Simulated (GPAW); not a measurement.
# Quasiparticle gap of PbI2 (P-3m1) in GPAW, part 2 of 2

Wanted: ground state, empty states, screening and self-energy for PbI2 (P-3m1).

GPAW 26.7.0; PBE and many-body steps on it, plane waves. Known limits of the many-body steps: not at the basis limit; no spin-orbit coupling; coarse k mesh.

So far. Step 3 (Bands along the symmetry lines): The gap is 2.196 eV, as in the run before at this level. Step 4 (Empty states on the mesh, 3×3×4 mesh, 294 bands): On this mesh the gap is 2.196 eV.

## 5. Screening and self-energy, 3×3×4 mesh, 284 bands, screening to 100 eV

G0W0 replaces the xc potential by the self-energy, built once from these orbitals. Only a window of levels is corrected, while the sums run over the empty bands that the input names.

This step: G0W0 on PBE, plane waves, PAW.

The input, run.py:

```python
import json
import numpy as np
from gpaw.mpi import world
from gpaw.response.g0w0 import G0W0

gw = G0W0('full.gpw',
    filename='gw',
    kpts=[0, 2],
    bands=(12, 16),
    ecut=100,
    nbands=284,
    integrate_gamma='WS',
    ppa=True)
gw.calculate()
res = {mode: {k: v for k, v in r.items() if k != 'sigma_eskwn'}
       for mode, r in gw.all_results.items()}

if world.rank == 0:
    with open('result.json', 'w') as f:
        json.dump(res, f, default=lambda x: x.tolist())
```

Command:

```bash
$ mpirun -n 4 gpaw python run.py
```

Numbers of over 12 decimals in the logs are rounded to 6 here.

The log of the run:

```text
Using integrator: PointIntegrator
FrequencyGridDescriptor(from 0.000+0.000j to 0.000+27.211j eV, 2 points)
Nonperiodic BCs:  [False False False]
Using integrator: PointIntegrator
FrequencyGridDescriptor(from 0.000+0.000j to 0.000+27.211j eV, 2 points)
Nonperiodic BCs:  [False False False]
  ___  _ _ _
 |   || | | |
 | | || | | |
 |__ ||_____|
 |___|

BZ k-points: Symmetries present (total): 12

  [... matrices ...]
36 k-points: 3 x 3 x 4 Monkhorst-Pack grid + [0.000000,0.000000,1/8]
10 k-points in the irreducible part of the Brillouin zone
       k-points in crystal coordinates                weights
   0:     0.00000000    0.00000000    0.00000000          1/36
   1:     0.00000000    0.00000000    0.25000000          2/36
   2:     0.00000000    0.00000000    0.50000000          1/36
   3:     0.33333333    0.00000000   -0.25000000          6/36
   4:     0.33333333    0.00000000    0.00000000          6/36
   5:     0.33333333    0.00000000    0.25000000          6/36
   6:     0.33333333    0.00000000    0.50000000          6/36
   7:     0.33333333    0.33333333    0.00000000          2/36
   8:     0.33333333    0.33333333    0.25000000          4/36
   9:     0.33333333    0.33333333    0.50000000          2/36

Distributing spins, k-points and bands (1 x 2 x 4) over 4 processes
Number of blocks: 1

Quasi particle states:
k-points (IBZ indices): [0, 2]
Band range: (12, 16)
  [... matrices ...]
Computational parameters:
Plane wave cut-off: 100 eV
Number of bands: 284
Coulomb cutoff: None
Broadening: 0.1 eV

fxc modes: GW
Kernel: RPA
Using Godby-Needs plasmon-pole approximation:
  Fitting energy: i*E0, E0 = 1.000 Hartree
Summing all q:

Calculating screened Coulomb potential
No Coulomb truncation
FrequencyGridDescriptor(from 0.000+0.000j to 0.000+27.211j eV, 2 points)
Removing empty qpoint cache files...

Calculating chi0 body with:
    Ground state adapter containing:
    Number of spins: 1
    Number of kpoints: 36
    Number of irreducible kpoints: 10
    Number of completely occupied states: 14
    Number of partially occupied states: 14
    Occupied states memory: 4.306640625 M / cpu

    Linear response parametrization:
    q_c: [0.0, 0.0, 0.0]
    Number of frequency points: 2
    Planewave cutoff: 100.0
    Number of bands: 284
    Number of planewaves: 299
    Broadening (eta): 1e-06
    comm.size: 4
    kncomm.size: 4
    blockcomm.size: 1

    Memory estimate of potentially large arrays:
        chi0_wGG: 2.728302 M / cpu
Integrating chi0 body.

Symmetries of q_c:
    Direct symmetries (Uq -> q): 12
    Indirect symmetries (TUq -> q): 0
In total 12 allowed symmetries.

  [... matrices ...]
10 groups of equivalent kpoints. 72.222222% reduction.

Integral kind: response function
Integrating chi0 head and wings.

Symmetries of q_c:
    Direct symmetries (Uq -> q): 12
    Indirect symmetries (TUq -> q): 0
In total 12 allowed symmetries.

  [... matrices ...]
10 groups of equivalent kpoints. 72.222222% reduction.

Integral kind: response function wings

Calculating chi0 body with:
    Ground state adapter containing:
    Number of spins: 1
    Number of kpoints: 36
    Number of irreducible kpoints: 10
    Number of completely occupied states: 14
    Number of partially occupied states: 14
    Occupied states memory: 4.306640625 M / cpu

[... the further q-points ...]

Results:
f:      Occupation numbers
eps:     KS-eigenvalues [eV]
vxc:     KS vxc [eV]
exx:     Exact exchange [eV]
sigma:   Self-energies [eV]
dsigma:  Self-energy derivatives
Z:       Renormalization factors
qp:      QP-energies [eV]

k-point 0 (0): (0.000, 0.000, 0.000)                GW
band       f     eps     vxc     exx   sigma  dsigma       Z      qp
                                                                   GW
  12   1.000   1.761 -14.513 -17.400   1.857  -0.273   0.785   0.952
  13   1.000   1.986 -14.620 -17.270   1.746  -0.272   0.786   1.276
  14   0.000   5.152 -11.101  -7.428  -3.328  -0.231   0.812   5.433
  15   0.000   6.051 -12.349  -8.498  -3.384  -0.238   0.808   6.428

k-point 1 (2): (0.000, 0.000, 0.500)                GW
band       f     eps     vxc     exx   sigma  dsigma       Z      qp
                                                                   GW
  12   1.000   1.938 -14.719 -17.517   1.801  -0.268   0.789   1.152
  13   1.000   2.718 -15.313 -17.194   1.147  -0.257   0.796   2.134
  14   0.000   4.914 -10.973  -7.319  -3.320  -0.227   0.815   5.187
  15   0.000   5.860 -12.015  -8.258  -3.332  -0.235   0.810   6.205
```

Elapsed: 2.5 min, on 4 MPI ranks of Arm Neoverse V1, shared host; peak memory 1.8 GiB.

Numbers from this step:

| Item | Value |
| --- | --- |
| G0W0 gap on the points computed | 3.053 eV |
| least direct G0W0 gap on the computed points | 3.053 eV |
| Z at the valence top | 0.7958 |
| Z at the conduction bottom | 0.8152 |
| starting gap on the mesh | 2.196 eV |
| k of the valence top | 0, 0, 0.5 |
| k of the conduction bottom | 0, 0, 0.5 |

The gap on the mesh goes from 2.20 eV to 3.05 eV, a correction of +0.86 eV.

Limits: finite bands, cutoff and mesh; no spin-orbit coupling; coarse k mesh. v1 is the top filled band, c1 the lowest empty one. The levels before and after the correction (eV, zero at the valence-band top of each column):

|  | conduction bottom | valence top |
| --- | --- | --- |
| Kohn-Sham | 2.20 | 0.00 |
| G0W0 | 3.05 | 0.00 |

|  | level | energy (eV) |
| --- | --- | --- |
| Kohn-Sham | (0 0 0.5) v2 | -0.779 |
| Kohn-Sham | (0 0 0.5) v1 | 0.000 |
| Kohn-Sham | (0 0 0.5) c1 | 2.196 |
| Kohn-Sham | (0 0 0.5) c2 | 3.143 |
| G0W0 | (0 0 0.5) v2 | -0.982 |
| G0W0 | (0 0 0.5) v1 | 0.000 |
| G0W0 | (0 0 0.5) c1 | 3.053 |
| G0W0 | (0 0 0.5) c2 | 4.071 |

## 6. Where the time went

Times are wall times on 4 MPI ranks of Arm Neoverse V1, shared host, good to a factor of about two.

| step | time | share | memory (GiB) |
| --- | --- | --- | --- |
| ground state | 9.5 s | 4 % | 0.7 |
| bands along the symmetry lines | 25 s | 10 % | 0.83 |
| empty states on the mesh | 70 s | 27 % | 3.0 |
| screening and self-energy | 2.5 min | 59 % | 1.8 |

## 7. What came out

| Item | Value |
| --- | --- |
| PBE gap | 2.20 eV, direct |
| G0W0 gap on the mesh | 3.05 eV |
| GW settings | 3×3×4 mesh, 284 bands, screening to 100 eV, Godby-Needs plasmon pole |
| known limits | not at the basis limit; no spin-orbit coupling; coarse k mesh |

**Reading.** G0W0 moves the gap on the mesh from 2.20 eV to 3.05 eV (+0.86 eV), with Z of 0.80 and 0.82 at the edges. Only 2 of the mesh's irreducible points were corrected, so a valley elsewhere could overtake. The dearest step here is «screening and self-energy». Bands and cutoff are finite, so the gap is not at the basis limit. The miss can reach some tenths of an eV and take either sign; the mesh is an error of its own. These stock PAW sets were not made for GW; the filled d or f shell of I lies in the frozen core, which bears on start and correction. In the G0W0 run levels were corrected at 2 k points alone, so a gap called «on the mesh» is the least over those, and an edge elsewhere would be missed. The 3×3×4 mesh is coarse for this cell, which bears on the long-range parts of exchange and screening. Where an edge is built on 6p states of lead, bismuth or thallium, scalar-relativistic gaps usually stand too wide, by a few tenths to over one eV. The many-body steps are scalar-relativistic: spin-orbit coupling is not in them.

[Paths, hosts, dates, memory and timing lines, banners, echoed tables and standing remarks are left out of the program output.]

[Logs are printed without paths, hosts, clocks, repeated set-up lines and the standing remarks that a program may print on its own settings, such as how far it seeks lower states.]

[Runs of the session that timed out or met a known fault of the program may be left out.]

[Hosts, paths, dates, database ids (printed as entryN), source tags and the programs' standing remarks are cut or masked in the printed files.]
